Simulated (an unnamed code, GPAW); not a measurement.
# Accuracy in the optics of PtS2 (model structure)

How far do the settings move the optical read-outs of PtS2 (model structure)? The cell was made here by substitution or stacking, whether or not such a phase is known. The cell is first relaxed with the unnamed code.

Method: DFT, revPBE, plane-wave PAW (GPAW data sets), scalar-relativistic, RPA, optical limit, in GPAW 26.7.0.

## 1. Set-up

The cell holds 3 atoms: 1 Pt and 2 S. Cell: a = 3.457 Å, b = 3.457 Å, c = 28.499 Å, α = 90.0°, β = 90.0°, γ = 120.0°. All Se replaced by S in a single layer of PtSe2. Vacuum lies along c. The height across the vacuum is the one that the program set for its solve, not the one typed.

## 2. Relaxation

Spectra hang on bond lengths, so the cell is first brought to its minimum.

This step: DFT, revPBE, plane-wave PAW, default files, scalar-relativistic, relaxation (unnamed code).

Contents of input.yaml:

```yaml
crystal:
  lattice:
    - [3.4565851068, -2.9e-09, 0.0]
    - [-1.7282925509, 2.9934905142, 0.0]
    - [0.0, 0.0, 18.531]
  atoms:
    - { symbol: Pt, position: [0.3333333333, 0.6666666667, 0.5] }
    - { symbol: S, position: [0.0, 0.0, 0.5633871] }
    - { symbol: S, position: [0.6666666667, 0.3333333333, 0.4366129] }
  periodic: [true, true, false]
kpoints:
  mp_grid: { grid: [7, 7, 1] }
scf:
  occupations: { method: fermi_dirac, width: 0.05 }
hamiltonian:
  xc: revpbe
output:
  forces: true
  stress: true
relax:
  f_tol: 0.02
  max_steps: 50
  cell: {}
```

On the command line:

```
$ dft run input.yaml --threads 1 --pin off --max-ram 4096MiB --backend cpu --events-out ev --progress --plain --runs-dir out
```

Numbers of over 12 decimals in the logs are rounded to 6 here.

Log:

```text
[...]
F+E_penalty+E_count = -14343.08905889 eV   max|allowed force component| = 3.897e-3 eV/Å   (the final SCF, on the basis selected at the relaxed cell)
  cell:  # Å, volume = 318.7384 Å³
    - [3.593692, -3.008142351788467e-9, 0]
    - [-1.796846, 3.112228, 0]
    - [0, 0, 28.4985054004]
  atoms:
    - { symbol: Pt, position: [0.333333, 0.666667, 0.325122] }
    - { symbol: S, position: [9.267669440319698e-19, 6.784404900703065e-19, 0.368265] }
    - { symbol: S, position: [0.666667, 0.333333, 0.281980] }
[key lines of the parts left out:]
SCF converged after 7 iterations
Free energy (F): -14343.089059 eV
Fermi energy:    -5.339820 eV
P = ½ c Tr σ = 0.0181 N/m
```

Run time: 13 s. Hardware: 1 thread of Arm Neoverse V2, shared host; peak memory 0.45 GiB.

With the open boundary the program solves in a cell lengthened to 28.5 Å along the normal; volumes below are of that cell.

The steps of the relaxation:

```
step  energy less that of the first step (eV)  largest force component (eV/Å)  volume (Å³)
   1                                   0.0000                          1.9572       294.88
   2                                  -0.3593                          0.0692       313.13
   3                                  -0.3655                          0.0244       318.69
   4                                  -0.3655                          0.0044       318.74
  5*                                  -0.3664                          0.0039       318.74
```

Relaxation steps marked * repeat the geometry before them on a plane-wave basis chosen anew for their cell, so energy and pressure can jump there.

Forces are held to the 12 operations that the run works with; a distortion that breaks them can't arise in this run.

| cell as run | before | after | change |
| --- | --- | --- | --- |
| a (Å) | 3.457 | 3.594 | +4.0 % |
| b (Å) | 3.457 | 3.594 | +4.0 % |

The atoms that moved most (Å, along periodic axes as changes of fractional coordinates times the final cell, across vacuum about the mean position):

```
atom     dx     dy      dz  length
  S2  0.000  0.000   0.055   0.055
  S3  0.000  0.000  -0.055   0.055
```

The relaxed structure:

```xyz
3
Lattice="3.5937 0.0000 0.0000 -1.7968 3.1122 0.0000 0.0000 0.0000 28.4985" Properties=species:S:1:pos:R:3
Pt    0.0000    2.0748    9.2655
S     0.0000    0.0000   10.4950
S     1.7968    1.0374    8.0360
```

The relaxation ends with a largest force component of 0.0039 eV/Å.

## 3. Ground state

First the ground state: is it a metal or has it a gap?

This step: DFT, revPBE, plane-wave PAW (GPAW data sets), scalar-relativistic, ground state (GPAW 26.7.0).

The cell differs from the one that the last finished run ended in (c 28.499 → 18.531 Å).

Contents of gs.py:

```python
from ase import Atoms
from ase.dft.bandgap import bandgap
from gpaw import GPAW, PW, FermiDirac

atoms = Atoms(['Pt', 'S', 'S'],
              cell=[[3.593691691818, -0.000000003001, 0.000000000000],
                    [-1.796845843310, 3.112228299984, 0.000000000000],
                    [0.000000000000, 0.000000000000, 18.531000000000]],
              scaled_positions=[[0.333333333333, 0.666666666667, 0.500000000000],
                                [0.000000000000, 0.000000000000, 0.566348532300],
                                [0.666666666667, 0.333333333333, 0.433651467700]],
              pbc=[True, True, False])
atoms.calc = GPAW(mode=PW(450), xc='revPBE', kpts={'size': (7, 7, 1), 'gamma': True},
                  occupations=FermiDirac(0.05), maxiter=150, txt='gs.txt')
print('energy (eV)', atoms.get_potential_energy())
print('Fermi level (eV)', atoms.calc.get_fermi_level())
print('valence electrons', atoms.calc.get_number_of_electrons())
print('gap (eV)', bandgap(atoms.calc, output=None)[0])
print('direct gap (eV)', bandgap(atoms.calc, direct=True, output=None)[0])
atoms.calc.write('gs.gpw')
```

On the command line:

```
$ OMP_NUM_THREADS=1 python gs.py
```

Log:

```text
__  _  _
 | _ |_)|_||  |
 |__||  | ||/\| - 26.7.0

Versions:
  Python: 3.12.14
  ASE:    3.29.0
  Numpy:  2.5.5
  Scipy:  1.18.1
  Libxc:  7.0.0

Input parameters:
  mode=PW(ecut=450.000000),
  kpts=MonkhorstPack(size=(7, 7, 1), gamma=True),
  maxiter=150,
  occupations=Occupations(name='fermi-dirac', width=0.05, fixmagmom=False),
  xc=XC(name='revPBE')

Diagonalizing LCAO Hamiltonian
Converting LCAO to pw mode

[...]
|         18 |         3.368 |     0.000 |
|         19 |         3.527 |     0.000 |

Gap: 1.872 eV
Transition (v -> c):
  (s=0, k=2, n=13, [0.29, -0.14, 0.00]) -> (s=0, k=3, n=14, [0.29, 0.00, 0.00])
Direct/indirect transitions are different
Direct gap: 1.999 eV
Transition at: (s=0, k=2, n=13, [0.29, -0.14, 0.00])
vacuum-level: 3.400  # V

--- standard output ---
energy (eV) -14.635776
Fermi level (eV) -1.954782
valence electrons 28.0
gap (eV) 1.872249
direct gap (eV) 1.999314
[key lines of the parts left out:]
Converged in 15 steps
Free energy:     -14.635776
dipole moment: (-6.616121, -9.514998, 0.000007)  # |e|*Ang
```

Read-outs, printed or worked out from the files:

* energy: -14.64 eV
* Fermi energy: -1.955 eV
* gap on the k-mesh: 1.872 eV
* direct gap on the mesh: 1.999 eV
* electrons: 28

There is a gap, 1.87 eV on this mesh (points off the mesh can give less), so no carriers' term is needed.

## 4. Bands for the response

At the fixed density, many empty bands are solved on the mesh of the response, since the spectrum sums over them.

This step: DFT, revPBE, plane-wave PAW (GPAW data sets), scalar-relativistic, bands at fixed density (GPAW 26.7.0).

Contents of nscf.py:

```python
from ase.dft.bandgap import bandgap
from gpaw import GPAW, FermiDirac

calc = GPAW('gs.gpw').fixed_density(kpts={'size': (18, 18, 1), 'gamma': True}, nbands=56, convergence={'bands': 50},
                                    occupations=FermiDirac(0.001), txt='nscf.txt')
print('gap (eV)', bandgap(calc, output=None)[0])
print('direct gap (eV)', bandgap(calc, direct=True, output=None)[0])
print('top band over the Fermi level (eV)', min(calc.get_eigenvalues(kpt=k)[49] for k in range(len(calc.get_ibz_k_points()))) - calc.get_fermi_level())
calc.write('full.gpw', mode='all')
```

On the command line:

```
$ OMP_NUM_THREADS=1 python nscf.py
```

Log:

```text
Diagonalizing LCAO Hamiltonian
Converting LCAO to pw mode
convergence criteria:
- Maximum integral of absolute [eigenst]ate change: 4e-08 eV^2 / valence electron
maximum number of iterations: 150

SCF iterations
|iter     |      energy | eigst |  dens |
|iter:   1||             | +3.45 |       |
|iter:   2||             | +2.05 |       |
|iter:   3||             | +1.11 |       |
[...]
|iter:  13||             | -6.64 |       |
|iter:  14||             | -7.20 |       |
|iter:  15||             | -7.67c|       |
SCF steps: 15
  __  _  _
 | _ |_)|_||  |
 |__||  | ||/\| - 26.7.0

Versions:
  Python: 3.12.14
  ASE:    3.29.0
  Numpy:  2.5.5
  Scipy:  1.18.1
  Libxc:  7.0.0

Input parameters:
  mode=PW(ecut=450.000000),
  convergence={'bands': 50},
  gpts=array([18, 18, 96]),
  kpts=MonkhorstPack(size=(18, 18, 1), gamma=True),
  maxiter=150,
  nbands=56,
  occupations=Occupations(name='fermi-dirac', width=0.001, fixmagmom=False),
  parallel={},
  xc=XC(name='revPBE')

--- standard output ---
gap (eV) 1.752817
direct gap (eV) 1.860428
top band over the Fermi level (eV) 18.171458
```

This step gave:

| Item | Value |
| --- | --- |
| gap on the k-mesh | 1.753 eV |
| direct gap on the mesh | 1.860 eV |

## 5. Dielectric function, RPA

Local fields let the induced charge screen the field inside the cell, which as a rule lowers ε, most along directions where the density is uneven.

This step: DFT, revPBE, plane-wave PAW (GPAW data sets), scalar-relativistic, RPA, optical limit (GPAW 26.7.0).

Contents of df.py:

```python
from gpaw.response.df import DielectricFunction

df = DielectricFunction('full.gpw', frequencies={'type': 'nonlinear', 'domega0': 0.03, 'omega2': 8},
                        ecut=30,
                        eta=0.15,
                        nbands=50,
                        truncation='2D',
                        txt='df.txt')
for direction in ['x', 'z']:
    df.get_polarizability(xc='RPA', direction=direction, filename=f'df_{direction}.csv')
```

On the command line:

```
$ OMP_NUM_THREADS=1 python df.py
```

Log:

```text
Using integrator: PointIntegrator
NonLinearFrequencyDescriptor(from 0.000 to 75.033 eV, 513 points)
Nonperiodic BCs:  [False False  True]
Using integrator: PointIntegrator
NonLinearFrequencyDescriptor(from 0.000 to 75.033 eV, 513 points)
Nonperiodic BCs:  [False False  True]

Calculating chi0 body with:
    Ground state adapter containing:
    Number of spins: 1
    Number of kpoints: 324
    Number of irreducible kpoints: 37
    Number of completely occupied states: 14
    Number of partially occupied states: 14

    Linear response parametrization:
    q_c: [0.0, 0.0, 0.0]
[...]
Calculating chi0 optical extensions with:
    Ground state adapter containing:
    Number of spins: 1
    Number of kpoints: 324
    Number of irreducible kpoints: 37
    Number of completely occupied states: 14
    Number of partially occupied states: 14

    Linear response parametrization:
    Number of frequency points: 513
    Planewave cutoff: 30.0
    Number of bands: 50
    Number of planewaves: 83
    Broadening (eta): 0.15
Integrating chi0 head and wings.

Symmetries of q_c:
    Direct symmetries (Uq -> q): 6
    Indirect symmetries (TUq -> q): 6
In total 12 allowed symmetries.

37 groups of equivalent kpoints. 88.580247% reduction.

Integral kind: spectral function wings
```

Numbers from this step:

```
static polarisability along x : 5.393 Å
strongest absorbance peak     : 7.077 eV
peak absorbance               : 14.37 %
```

Values under the direct gap are tails of Lorentzian lines. The absorbance of the free sheet, E ∥ x by photon energy; read off at these points:

| photon energy (eV) | absorbance of the free sheet, E ∥ x (%) |
| --- | --- |
| 0.00 | 0 |
| 0.50 | 0.0350 |
| 1.00 | 0.190 |
| 1.50 | 0.882 |
| 2.00 | 8.87 |
| 2.28 | 12.2 |
| 2.50 | 11.2 |
| 3.00 | 11.1 |
| 3.50 | 9.20 |
| 4.00 | 8.68 |
| 4.50 | 6.73 |
| 5.00 | 4.57 |
| 5.50 | 6.04 |
| 6.00 | 5.60 |
| 6.50 | 9.56 |
| 7.00 | 14.2 |
| 7.10 | 14.3 |
| 7.50 | 11.7 |
| 8.00 | 8.37 |
| 8.50 | 6.38 |
| 9.00 | 4.66 |
| 9.50 | 4.24 |
| 10.00 | 5.45 |
| 10.50 | 5.70 |
| 11.00 | 6.40 |
| 11.50 | 7.30 |
| 12.00 | 9.25 |
| 12.18 | 9.44 |
| 12.50 | 9.08 |
| 13.00 | 8.44 |
| 13.50 | 6.69 |
| 14.00 | 6.19 |
| 14.50 | 5.04 |
| 15.00 | 5.20 |
| 15.50 | 5.43 |
| 16.00 | 5.27 |
| 16.50 | 5.24 |
| 17.00 | 4.76 |
| 17.50 | 4.26 |
| 18.00 | 3.74 |

## 6. Coarser mesh, 12×12×1

A change of the response mesh tests the sum over the zone.

This step: DFT, revPBE, plane-wave PAW (GPAW data sets), scalar-relativistic, bands at fixed density (GPAW 26.7.0).

nscf.py, as its differences from that of step 4:

```diff
@@ -3,3 +3,3 @@
 
-calc = GPAW('gs.gpw').fixed_density(kpts={'size': (18, 18, 1), 'gamma': True}, nbands=56, convergence={'bands': 50},
+calc = GPAW('gs.gpw').fixed_density(kpts={'size': (12, 12, 1), 'gamma': True}, nbands=56, convergence={'bands': 50},
                                     occupations=FermiDirac(0.001), txt='nscf.txt')
```

On the command line:

```
$ OMP_NUM_THREADS=1 python nscf.py
```

Log:

```text
Diagonalizing LCAO Hamiltonian
Converting LCAO to pw mode
convergence criteria:
- Maximum integral of absolute [eigenst]ate change: 4e-08 eV^2 / valence electron
maximum number of iterations: 150

SCF iterations
|iter     |      energy | eigst |  dens |
|iter:   1||             | +3.45 |       |
|iter:   2||             | +2.05 |       |
|iter:   3||             | +1.11 |       |
[...]
|iter:  13||             | -6.52 |       |
|iter:  14||             | -7.09 |       |
|iter:  15||             | -7.49c|       |
SCF steps: 15
  __  _  _
 | _ |_)|_||  |
 |__||  | ||/\| - 26.7.0

Versions:
  Python: 3.12.14
  ASE:    3.29.0
  Numpy:  2.5.5
  Scipy:  1.18.1
  Libxc:  7.0.0

Input parameters:
  mode=PW(ecut=450.000000),
  convergence={'bands': 50},
  gpts=array([18, 18, 96]),
  kpts=MonkhorstPack(size=(12, 12, 1), gamma=True),
  maxiter=150,
  nbands=56,
  occupations=Occupations(name='fermi-dirac', width=0.001, fixmagmom=False),
  parallel={},
  xc=XC(name='revPBE')

--- standard output ---
gap (eV) 1.749396
direct gap (eV) 1.885694
top band over the Fermi level (eV) 18.171458
```

This step gave:

| Property | Result |
| --- | --- |
| gap on the k-mesh | 1.749 eV |
| direct gap on the mesh | 1.886 eV |

Against step 4 (now k-mesh 12×12×1), the direct gap on the mesh goes from 1.86 eV to 1.89 eV.

## 7. Dielectric function on the coarser mesh, 12×12×1

This step: DFT, revPBE, plane-wave PAW (GPAW data sets), scalar-relativistic, RPA, optical limit (GPAW 26.7.0).

df.py, as its differences from that of step 5:

```diff
@@ -8,3 +8,3 @@
                         txt='df.txt')
-for direction in ['x', 'z']:
+for direction in ['x']:
     df.get_polarizability(xc='RPA', direction=direction, filename=f'df_{direction}.csv')
```

On the command line:

```
$ OMP_NUM_THREADS=1 python df.py
```

Log:

```text
Using integrator: PointIntegrator
NonLinearFrequencyDescriptor(from 0.000 to 74.322 eV, 512 points)
Nonperiodic BCs:  [False False  True]
Using integrator: PointIntegrator
NonLinearFrequencyDescriptor(from 0.000 to 74.322 eV, 512 points)
Nonperiodic BCs:  [False False  True]

Calculating chi0 body with:
    Ground state adapter containing:
    Number of spins: 1
    Number of kpoints: 144
    Number of irreducible kpoints: 19
    Number of completely occupied states: 14
    Number of partially occupied states: 14

    Linear response parametrization:
    q_c: [0.0, 0.0, 0.0]
[...]
Calculating chi0 optical extensions with:
    Ground state adapter containing:
    Number of spins: 1
    Number of kpoints: 144
    Number of irreducible kpoints: 19
    Number of completely occupied states: 14
    Number of partially occupied states: 14

    Linear response parametrization:
    Number of frequency points: 512
    Planewave cutoff: 30.0
    Number of bands: 50
    Number of planewaves: 83
    Broadening (eta): 0.15
Integrating chi0 head and wings.

Symmetries of q_c:
    Direct symmetries (Uq -> q): 6
    Indirect symmetries (TUq -> q): 6
In total 12 allowed symmetries.

19 groups of equivalent kpoints. 86.805556% reduction.

Integral kind: spectral function wings
```

Read-outs, printed or worked out from the files:

* static polarisability along x: 5.388 Å

The sum runs over mesh points 0.17 Å⁻¹ apart with no interpolation, so peaks are partly noise of the mesh and static values carry its error.

The runs together. Absorbance of the free sheet against photon energy; read off at these points:

| photon energy (eV) | base run (%) | dielectric function on the coarser mesh, 12×12×1 (%) |
| --- | --- | --- |
| 0.00 | 0 | 0 |
| 0.50 | 0.0350 | 0.0348 |
| 1.00 | 0.190 | 0.189 |
| 1.50 | 0.882 | 0.861 |
| 2.00 | 8.87 | 8.72 |
| 2.17 | 11.7 | 13.3 |
| 2.28 | 12.2 | 12.0 |
| 2.50 | 11.2 | 10.4 |
| 3.00 | 11.1 | 10.7 |
| 3.50 | 9.20 | 9.03 |
| 4.00 | 8.68 | 8.42 |
| 4.50 | 6.73 | 6.89 |
| 5.00 | 4.57 | 4.42 |
| 5.50 | 6.04 | 5.82 |
| 6.00 | 5.60 | 5.55 |
| 6.50 | 9.56 | 9.30 |
| 7.00 | 14.2 | 14.5 |
| 7.10 | 14.3 | 15.1 |
| 7.50 | 11.7 | 11.3 |
| 8.00 | 8.37 | 8.25 |
| 8.50 | 6.38 | 6.64 |
| 9.00 | 4.66 | 4.89 |
| 9.50 | 4.24 | 4.02 |
| 10.00 | 5.45 | 5.42 |
| 10.50 | 5.70 | 5.70 |
| 11.00 | 6.40 | 6.09 |
| 11.50 | 7.30 | 7.31 |
| 12.00 | 9.25 | 9.17 |
| 12.18 | 9.44 | 9.54 |
| 12.50 | 9.08 | 9.10 |
| 13.00 | 8.44 | 8.18 |
| 13.50 | 6.69 | 6.86 |
| 14.00 | 6.19 | 6.28 |
| 14.50 | 5.04 | 4.97 |
| 15.00 | 5.20 | 5.35 |
| 15.50 | 5.43 | 5.40 |
| 16.00 | 5.27 | 5.21 |
| 16.50 | 5.24 | 5.35 |
| 17.00 | 4.76 | 4.61 |
| 17.50 | 4.26 | 4.45 |
| 18.00 | 3.74 | 3.78 |

The static polarisability stays at 5.39 Å.

## 8. Results

| Quantity | Value |
| --- | --- |
| static polarisability along x | 5.39 Å |
| strongest absorbance peak | 7.08 eV |
| peak absorbance | 14.4 % |

What this shows: The static polarisability changes by under 1 % in “dielectric function on the coarser mesh, 12×12×1”. In the base run the highest peak of the absorbance is 14.4 % of normally incident light, at 7.08 eV (E ∥ x, up to 18 eV). Excitons and phonon-assisted transitions are missing; revPBE gaps are as a rule too small, which pulls the onset down and the polarisability up. Spin-orbit coupling is left out although heavy atoms are present. The sum runs over mesh points, so small or evenly spaced maxima can still be ripples of the mesh. The curves end at 18 eV, about where the summed bands run out. GPAW gives the polarisability directly, with the Coulomb interaction cut off across the sheet. In this version of GPAW the matrix elements of the optical limit are incomplete, which can lower ε − 1 by up to a tenth where first-row anions or d states rule, and shift it by more in d metals.

[Machine, clock and banner lines and Python warnings are left out of the logs.]

[Logs are printed without paths, hosts, clocks, repeated set-up lines and the standing remarks that a program may print on its own settings, such as how far it seeks lower states.]

[Hosts, paths, dates, database ids (printed as entryN), source tags and the programs' standing remarks are cut or masked in the printed files.]
